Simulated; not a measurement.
## GdSe: parallel and opposed starts

Aim: find out whether GdSe carries moments, and which collinear order costs least.

Calculated with an electronic-structure code; PBEsol with U = 6 eV on Gd f; plane-wave spin-polarised DFT, collinear, default PAW files, self-consistent single point.

## Step 1: The structure

It takes space group Fm-3m (No. 225, cubic). Conventional cell: a = 5.771 Å, b = 5.771 Å, c = 5.771 Å, α = 90.00°, β = 90.00°, γ = 90.00°. Gd has 6 Se at 2.89 Å nearest. Nearest to Se lie 6 Gd at 2.89 Å. Farther neighbours and most contacts between anions are not listed.

## Step 2: Start 1: ferro +

The density is converged from the given moments; the state reached depends on that start.

All moments start parallel, the simplest order.

Contents of input.yaml:

```yaml
crystal:
  lattice:
    - [0.0, 2.8855, 2.8855]
    - [2.8855, 0.0, 2.8855]
    - [2.8855, 2.8855, 0.0]
  atoms:
    - { symbol: Gd, position: [0.0, 0.0, 0.0], spin: 7.0 }
    - { symbol: Se, position: [0.5, 0.5, 0.5] }
magnetization:
  spin_polarized: true
kpoints:
  mp_grid: { grid: [8, 8, 8] }
hamiltonian:
  xc: pbesol
  hubbard:
    sites: [{ species: Gd, l: f, u_eff: 6.0 }]
    projectors: ortho-atomic
scf:
  occupations: { method: fermi_dirac, width: 0.05 }
  lower_state_search: "off"
checkpoint:
  write: ground.run
  compress: false
  write_wavefunctions: false
  write_every: 100000
```

On the command line:

```console
$ dft run input.yaml --threads 4 --pin off --max-ram 8192MiB --backend cpu --events-out ev --progress --plain --runs-dir out
```

Numbers of over 12 decimals in the logs are rounded to 6 here.

What it wrote:

```text
Engine: dft, aarch64-unknown-linux-gnu
Pseudopotentials: kind: paw
Pseudopotential: Gd, paw, valence charge 18, recommended cutoff 420 eV (normal), Gd.paw
Pseudopotential: Se, paw, valence charge 16, recommended cutoff 420 eV (normal), Se.paw
Functional definition: PBEsol
  exchange = pbesol_x
  correlation = pbesol_c
Crystal: 2 atoms, lattice volume = 48.050 Å³
Basis set: ecut = 420 eV, 941 PW (Γ)
Bands: 25, of which v1, the nominal top of the filled ones, is band 17 counted from 1 (16 counted from 0)
Symmetry: 48 space group operations
Space group: Fm-3m (ITA 225), of the structure as read, at distance tolerance 3.6e-5 Å
Magnetic group: BNS 225.116 (UNI 1618), of the structure as read, at distance tolerance 3.6e-5 Å
k-points: 29 of 512
Non-local potential: Gd, projectors of the file, l = 0: 3, l = 1: 2, l = 2: 2, l = 3: 3
Non-local potential: Se, projectors of the file, l = 0: 2, l = 1: 2, l = 2: 3, l = 3: 1
PAW form: soft (Blöchl's): semilocal exchange-correlation on the pseudo side does not see the compensation charge
PAW frozen core: Gd, regenerated for the run's functional, and the local potential with it (the file was generated under x = pbe(κ = 0.804, μ = 0.219515), c = pbe(β = 0.066725))
PAW frozen core: Se, regenerated for the run's functional, and the local potential with it (the file was generated under x = pbe(κ = 0.804, μ = 0.219515), c = pbe(β = 0.066725))
PAW one-centre angular grid: Gd, 590 points (default); XC on 64 Gauss nodes
PAW one-centre angular grid: Se, 590 points (default); XC on 64 Gauss nodes
Initial density: superposition of atomic densities (chi_scale 0.1, normalization cell, long waves kept (reshape's long-wave potential 0.00 eV rms))
Starting moments: Σ|m| = 7 μB on 1 of 2 sites
Initial wavefunctions: pseudopotential atomic-orbital guess
Functional: x = pbesol(κ = 0.804, μ = 0.123457), c = pbesol(β = 0.046)
SCF iter   1: F=—  HF=-14653.826315 eV  |F-HF|=—  |Δ(HF+E_count)|=         —  Δρ=2.18e-1 (↑2.18e-1 ↓1.86e-1)  dr2=5.58e0  dr2_m=1.74e1  M=6.947 μB ∫|m|=7.190 μB  β_m=1.00  ethr=3.10e-3  ⟨swp⟩=6.0  Hψ=12966  notcnv=0  defer=2
automatic band count: the SCF goes on with 29 bands, as 25 were too few: the levels above may hold too much charge
preconditioner: auto → Kerker (q_TF=auto, 2.575 Å⁻¹)  [metal: Δε(μ)=0.039 eV  Ē_g=15.332 eV  σ=0.050 eV  W_gap=0.19  n_scr=14 (ndim 8)  ℏωp=25.1 eV  f_vac=0.000  D(μ)=7.32/eV (n_scr^D=112)]
spin=Collinear: Kerker preconditioning applied to the charge; magnetization (m = ρ↑ − ρ↓) channel mixes plain (no charge-response kernel on spin).
SCF iter   2: F=—  HF=-14650.996690 eV  |F-HF|=—  |Δ(HF+E_count)|=    2.83e0  Δρ=6.43e-2 (↑4.11e-2 ↓6.43e-2)  dr2=1.40e0  dr2_m=9.70e-1  M=7.251 μB ∫|m|=7.405 μB  β_m=1.00  ethr=3.10e-3  ⟨swp⟩=3.0  Hψ=3754  notcnv=0  defer=170
preconditioner: auto → none  [insulator: Δε(μ)=0.153 eV  Ē_g=15.215 eV  σ=0.050 eV  W_gap=0.54  n_scr=14 (ndim 8)  ℏωp=25.1 eV  f_vac=0.000  D(μ)=0.85/eV (n_scr^D=0)  ε∞_Penn≈3.7]
SCF iter   3: F=—  HF=-14651.998911 eV  |F-HF|=—  |Δ(HF+E_count)|=    1.00e0  Δρ=1.28e-2 (↑1.28e-2 ↓1.16e-2)  dr2=3.25e-1  dr2_m=2.94e-3  M=7.163 μB ∫|m|=7.284 μB  β_m=0.30  ethr=3.10e-3  ⟨swp⟩=2.8  Hψ=2920  notcnv=0  defer=172
SCF iter   4: F=—  HF=-14653.990684 eV  |F-HF|=—  |Δ(HF+E_count)|=    1.99e0  Δρ=8.57e-3 (↑8.57e-3 ↓6.13e-3)  dr2=3.86e-2  dr2_m=1.15e-2  M=7.219 μB ∫|m|=7.320 μB  β_m=1.00  ethr=9.56e-4  ⟨swp⟩=2.9  Hψ=3332  notcnv=0  defer=171
SCF iter   5: F=—  HF=-14654.826281 eV  |F-HF|=—  |Δ(HF+E_count)|=   8.36e-1  Δρ=2.59e-3 (↑1.58e-3 ↓2.59e-3)  dr2=6.22e-3  dr2_m=5.34e-4  M=7.247 μB ∫|m|=7.332 μB  β_m=1.00  ethr=1.14e-4  ⟨swp⟩=3.2  Hψ=3509  notcnv=0  defer=171
SCF iter   6: F=—  HF=-14655.249493 eV  |F-HF|=—  |Δ(HF+E_count)|=   4.23e-1  Δρ=1.62e-3 (↑1.62e-3 ↓7.85e-4)  dr2=2.78e-3  dr2_m=1.19e-4  M=7.253 μB ∫|m|=7.335 μB  β_m=0.30  ethr=1.83e-5  ⟨swp⟩=2.1  Hψ=2770  notcnv=0  defer=170
Mixer restart at iter 6: flushing history
spin-set hold released at iteration 6 (site moments contracting): the magnetisation degrees of freedom join the quasi-Newton model from the next iteration; the mixer history was flushed
SCF iter   7: F=—  HF=-14655.467187 eV  |F-HF|=—  |Δ(HF+E_count)|=   2.18e-1  Δρ=1.04e-3 (↑1.04e-3 ↓4.51e-4)  dr2=3.01e-4  dr2_m=2.10e-4  M=7.254 μB ∫|m|=7.335 μB  β_m=0.65  ethr=8.19e-6  ⟨swp⟩=2.0  Hψ=2522  notcnv=0  defer=170
SCF iter   8: F=—  HF=-14655.687337 eV  |F-HF|=—  |Δ(HF+E_count)|=   2.20e-1  Δρ=2.52e-3 (↑2.52e-3 ↓5.93e-4)  dr2=4.72e-3  dr2_m=5.26e-4  M=7.258 μB ∫|m|=7.335 μB  β_m=0.54  ethr=8.85e-7  ⟨swp⟩=3.1  Hψ=4006  notcnv=0  defer=170
SCF iter   9: F=—  HF=-14655.684849 eV  |F-HF|=—  |Δ(HF+E_count)|=   2.49e-3  Δρ=5.24e-4 (↑5.24e-4 ↓4.56e-4)  dr2=4.58e-5  dr2_m=9.70e-5  M=7.258 μB ∫|m|=7.337 μB  β_m=0.64  ethr=8.85e-7  ⟨swp⟩=3.0  Hψ=3285  notcnv=0  defer=170
SCF iter  10: F=—  HF=-14655.684904 eV  |F-HF|=—  |Δ(HF+E_count)|=   5.53e-5  Δρ=2.22e-4 (↑2.22e-4 ↓1.79e-4)  dr2=5.46e-6  dr2_m=1.65e-5  M=7.259 μB ∫|m|=7.338 μB  β_m=0.79  ethr=1.35e-7  ⟨swp⟩=2.0  Hψ=2639  notcnv=0  defer=170
SCF iter  11: F=—  HF=-14655.684922 eV  |F-HF|=—  |Δ(HF+E_count)|=   1.76e-5  Δρ=9.05e-5 (↑9.05e-5 ↓5.85e-5)  dr2=1.31e-5  dr2_m=5.98e-7  M=7.260 μB ∫|m|=7.338 μB  β_m=0.63  ethr=1.61e-8  ⟨swp⟩=2.3  Hψ=2573  notcnv=0  defer=170
SCF iter  12: F=-14655.684915 eV  HF=-14655.684915 eV  |F-HF|=4.28e-8  |Δ(HF+E_count)|=   6.77e-6  Δρ=8.65e-6 (↑8.65e-6 ↓8.33e-6)  dr2=3.71e-9  dr2_m=2.96e-8  M=7.260 μB ∫|m|=7.339 μB  ethr=2.94e-10  ⟨swp⟩=2.8  Hψ=5455  notcnv=0
SCF 1 converged in 12 iterations: F = -14655.684915 eV  dr2 = 3.71e-9
  greatest PAW one-centre occupation: 1.000 electrons in one spin orbital (limit 2), on the Se atom at site 1 (counted from 0), in its partial waves of l = 2
SCF converged after 12 iterations
Magnetization: 7.2597 μB (20.6298 up, 13.3702 down)
Absolute magnetization: 7.3350 μB (∫|ρ↑−ρ↓|, with the PAW one-centre terms)
Spin contamination: 0.0098 ħ² per cell (⟨S²⟩ above its minimum at these occupations)
Per-site moments (μB) at R_I (Å): [(7.086161, 1.19026875), (-0.034802, 1.19026875)]
Free energy (F): -14655.684915 eV
Harris-Foulkes:  -14655.684915 eV  (|F-HF|=4.28e-8)
Internal energy: -14655.677743 eV  (E = F + TS)
E sigma→0 (E₀):  -14655.681329 eV
Entropy (-TS):   -0.007172 eV (-3.586 meV/atom)
Fermi energy:    14.345819 eV
--- Per-component energies (eV) ---
  E_band       = -347.657547
  E_kinetic    = 527.706634
  E_local      = -4147.044431  (includes V_loc(G=0)·N_el)
  E_nonlocal   = -305.575433
  E_hartree    = 1918.793925
  E_xc         = -338.231016
  E_vxc        = -354.824950  (∫ρ·V_xc dr)
  E_hubbard    = 0.127977  (on-site DFT+U / exact-exchange correction)
  E_vhub       = -20.831975  (the Hubbard potential's part of the band-sum identity)
  E_paw        = -8212.424080  (= ΣΔE_a)
  E_vpaw       = 115.321448  (= ΣTr[D̂ρ^β])
  E_aug_tail   = -0.000610  (compensation charges beyond the density's cutoff)
  E_ewald      = -4100.700330
  E_core_change = 1.669621  (= ΣΔE_core)
  E_smearing   = -0.007172  (= −TS)
  E_closure    = -0.000000  (closes the sum)
  Σ components = -14655.684915   (vs F -14655.684915, Δ=0.00e0)
Occupation matrices written to <dir>
```

The job ended after 1.6 s (4 threads of Arm Neoverse V2, shared host; peak memory 0.37 GiB; 5.6 s of CPU time).

The column dr2 measures how far the density is from self-consistency, as an energy; F and HF (Harris–Foulkes) agree once it is small.

Site moment by atom:

| atom | site moment (μB) |
| --- | --- |
| Gd1 | 7.09 |
| Se2 | -0.03 |

The run ends ferromagnetic, with moments up to 7.09 μB.

## Step 3: Order 2, typed as antiferro q=(0,1/2,1/2) +−

Wavevectors q are in fractions of the reciprocal vectors of the first cell as typed.

Now an order with opposed moments, at the same cutoff and smearing.

This order needs a doubled cell of 4 atoms.

input.yaml, the sections that differ from step 2:

```yaml
crystal:
  lattice:
    - [0.0, 2.8855, 2.8855]
    - [5.771, 0.0, 5.771]
    - [5.771, 2.8855, 2.8855]
  atoms:
    - { symbol: Gd, position: [0.0, 0.0, 0.0], spin: 7.0 }
    - { symbol: Gd, position: [0.0, 0.5, 0.0], spin: -7.0 }
    - { symbol: Se, position: [0.5, 0.0, 0.5] }
    - { symbol: Se, position: [0.5, 0.5, 0.5] }
kpoints:
  mp_grid: { grid: [8, 4, 8] }
# magnetization, hamiltonian, scf, checkpoint: as in step 2
```

What it wrote:

```text
basis.fft_grid_basis auto: the FFT boxes are laid along the combinations [[1, 0, 0], [0, 1, -1], [-1, 0, 1]] of the cell's own vectors, 4.081, 4.081 and 5.771 Å long. The dense box has 30×30×40 points. Along the cell's own vectors, as sized, it would have 30×60×48, 2.40 times as many. basis.fft_grid_basis: typed keeps the cell's own vectors: state it where this run's energies or levels are differenced outside the engine with another run's, or held beside a run that keeps those vectors.
[...]
Crystal: 4 atoms, lattice volume = 96.100 Å³
Basis set: ecut = 420 eV, 1875 PW (Γ), FFT grids on a1, a2−a3, −a1+a3
Bands: 50, of which v1, the nominal top of the filled ones, is band 34 counted from 1 (33 counted from 0)
Symmetry: 16 space group operations
[...]
k-points: 39 of 256
[...]
Starting moments: Σ|m| = 14 μB on 2 of 4 sites
Starting magnetic order: antiferromagnet; a translation exchanges its spin sublattices: spin-degenerate at every k-point
[...]
SCF iter   1: F=—  HF=-29307.914468 eV  |F-HF|=—  |Δ(HF+E_count)|=         —  Δρ=2.02e-1 (↑2.02e-1 ↓2.02e-1)  dr2=1.16e1  dr2_m=3.45e1  M=0.000 μB ∫|m|=14.153 μB  β_m=1.00  ethr=3.10e-3  ⟨swp⟩=5.5  Hψ=6382  notcnv=0  defer=17
[...]
SCF iter  14: F=-29311.362701 eV  HF=-29311.362701 eV  |F-HF|=6.91e-11  |Δ(HF+E_count)|=   3.53e-9  Δρ=4.73e-7 (↑4.73e-7 ↓4.73e-7)  dr2=9.68e-10  dr2_m=1.06e-11  M=0.000 μB ∫|m|=14.498 μB  ethr=2.40e-11  ⟨swp⟩=1.8  Hψ=5405  notcnv=0
SCF 1 converged in 14 iterations: F = -29311.362701 eV  dr2 = 9.68e-10
[...]
SCF converged after 14 iterations
an eigenvalue changed by more than its tolerance at an iteration that met the thresholds in force, so the SCF went on 1 time: the last check found none over its tolerance
Magnetization: 0.0000 μB (34.0000 up, 34.0000 down)
Absolute magnetization: 14.4963 μB (∫|ρ↑−ρ↓|, with the PAW one-centre terms)
[...]
Per-site moments (μB) at R_I (Å): [(7.066454, 1.190269), (-7.066454, 1.19026875), (0.012980, 1.19026875), (-0.012980, 1.190269)]
Free energy (F): -29311.362701 eV
[...]
Internal energy: -29311.341924 eV  (E = F + TS)
E sigma→0 (E₀):  -29311.352313 eV
Entropy (-TS):   -0.020776 eV (-5.194 meV/atom)
Fermi energy:    14.347922 eV
[...]
Occupation matrices written to <dir>
```

Run time: 4.8 s. Hardware: 4 threads; peak memory 0.65 GiB.

Site moment by atom:

| atom | site moment (μB) |
| --- | --- |
| Gd1 | 7.07 |
| Gd2 | -7.07 |
| Se3 | 0.01 |
| Se4 | -0.01 |

The run ends antiferromagnetic, with moments up to 7.07 μB, 1.78 meV an atom above the first run in free energy.

## Step 4: Order 3, typed as antiferro q=(0,0,1/2) +−

The density is converged from the given moments; the state reached depends on that start.

The cell is doubled to 4 atoms to hold this order.

This run holds the same structure in another cell (b 8.161 → 4.081 Å, c 7.068 → 8.161 Å, α 30.0 → 60.0°, β 54.7 → 60.0°).

input.yaml, the sections that differ from step 3:

```yaml
crystal:
  lattice:
    - [0.0, 2.8855, 2.8855]
    - [2.8855, 0.0, 2.8855]
    - [5.771, 5.771, 0.0]
  atoms:
    - { symbol: Gd, position: [0.0, 0.0, 0.0], spin: 7.0 }
    - { symbol: Gd, position: [0.0, 0.0, 0.5], spin: -7.0 }
    - { symbol: Se, position: [0.5, 0.5, 0.25] }
    - { symbol: Se, position: [0.5, 0.5, 0.75] }
kpoints:
  mp_grid: { grid: [8, 8, 4] }
# magnetization, hamiltonian, scf, checkpoint: as in step 3
```

What it wrote:

```text
[...]
Crystal: 4 atoms, lattice volume = 96.100 Å³
Basis set: ecut = 420 eV, 1901 PW (Γ)
Bands: 50, of which v1, the nominal top of the filled ones, is band 34 counted from 1 (33 counted from 0)
Symmetry: 12 space group operations
[...]
k-points: 35 of 256
[...]
Starting moments: Σ|m| = 14 μB on 2 of 4 sites
[...]
Per-site moments (μB) at R_I (Å): [(7.111706, 1.190269), (-7.111706, 1.19026875), (6.6893066856932505e-18, 1.19026875), (-2.918497737896396e-17, 1.190269)]
Free energy (F): -29311.404162 eV
[...]
Internal energy: -29311.384772 eV  (E = F + TS)
E sigma→0 (E₀):  -29311.394467 eV
Entropy (-TS):   -0.019390 eV (-4.847 meV/atom)
Fermi energy:    14.336209 eV
[...]
Occupation matrices written to <dir>
[key lines of the parts left out:]
SCF converged after 13 iterations
Magnetization: 0.0000 μB (34.0000 up, 34.0000 down)
```

The job ended after 3.8 s (4 threads; peak memory 0.63 GiB).

Site moment by atom:

| atom | site moment (μB) |
| --- | --- |
| Gd1 | 7.11 |
| Gd2 | -7.11 |
| Se3 | 0.00 |
| Se4 | 0.00 |

The run ends antiferromagnetic, with moments up to 7.11 μB, 8.58 meV an atom below the first run in free energy.

## Step 5: Ranking

Lowest of the starts tried; no proof of the ground state. Ranking, by row:

| typed order | final state | order kept | energy over the lowest (meV an atom) | energy (meV a magnetic atom) | largest moment (μB) | net moment (μB a cell) | atoms |
| --- | --- | --- | --- | --- | --- | --- | --- |
| antiferro q=(0,0,1/2) +- | antiferromagnetic | yes | 0 | 0 | 7.112 | 0 | 4 |
| ferro + | ferromagnetic | yes | 8.583 | 17.17 | 7.086 | 7.26 | 2 |
| antiferro q=(0,1/2,1/2) +- | antiferromagnetic | yes | 10.37 | 20.73 | 7.066 | 0 | 4 |

## Step 6: Check by the couplings

Couplings from a run on the lowest state (constrained moments), the nearest shells, then any above a tenth of the largest J:

| pair | distance (Å) | mean J (meV) | range within the shell (meV) |
| --- | --- | --- | --- |
| Gd–Gd | 4.08 | -0.625 | 0 |
| Gd–Gd | 5.77 | -1.57 | 0 |
| Gd–Gd | 7.07 | 0.305 | 0.14 |
| Gd–Gd | 8.16 | 0.0677 | 0.071 |
| Gd–Gd | 9.12 | 0.222 | 0.018 |
| Gd–Gd | 10.00 | -0.0902 | 0.035 |

With E = −Σ J e·e over ordered pairs, summed pair by pair out to 10.80 Å, the orders cost (meV a magnetic atom):

| typed order | self-consistent | from the couplings |
| --- | --- | --- |
| antiferro q=(0,0,1/2) +- | 0.0 | 0.0 |
| ferro + | 17.2 | 14.8 |
| antiferro q=(0,1/2,1/2) +- | 20.7 | 20.2 |

## Step 7: What came out

```yaml
lowest_state_found: antiferromagnetic (typed antiferro q=(0,0,1/2) +−)
largest_site_moment_in_that_state: 7.11 μB
net_moment_a_cell_in_that_state: 0 μB
next_state: ferromagnetic, 17.2 meV a magnetic atom higher
```

What this shows: Of the runs that finished, the antiferromagnetic state from the start «antiferro q=(0,0,1/2) +−» lies lowest, with moments up to 7.11 μB, 17 meV a magnetic atom below the next, a ferromagnetic state. The moments on Gd change by no more than 1 % between the orders, so they keep their size. A coupling run on the lowest state with moments reads a negative rotation (-7.1 meV a cell at q = (0.00, -0.50, 0.00) of its cell, a point of a coarse mesh), so another order, collinear or not, may lie lower; for orders in the ranking the self-consistent energies outweigh this reading. The couplings rank the orders as the self-consistent runs do; the largest miss is 2.36 meV, on an order at 17.2 meV.

Caveats: Only free energies at a smearing of 0.05 eV are compared; with states at the Fermi level the differences shift at zero width. Only 3 distinct end states were reached, which is no proof of the ground state: further patterns and wavevectors are not in the ranking. The cell is a database entry; whether it is the phase that this substance takes at low temperature was not checked, so the results belong to this structure alone. The program's own search for lower states was off in the run that this rests on. The 4f shell is half filled, so it carries no orbital moment to first order.

[Logs and program files are shortened in this print: banners, set-up blocks, solver, clock and traceback lines can be left out without a mark of their own.]

[Logs are printed without paths, hosts, clocks, repeated set-up lines and the standing remarks that a program may print on its own settings, such as how far it seeks lower states.]

[Hosts, paths, dates, database ids (printed as entryN), source tags and the programs' standing remarks are cut or masked in the printed files.]

[Where a cell is said to come from a database of computed structures, the database is the Materials Project.]
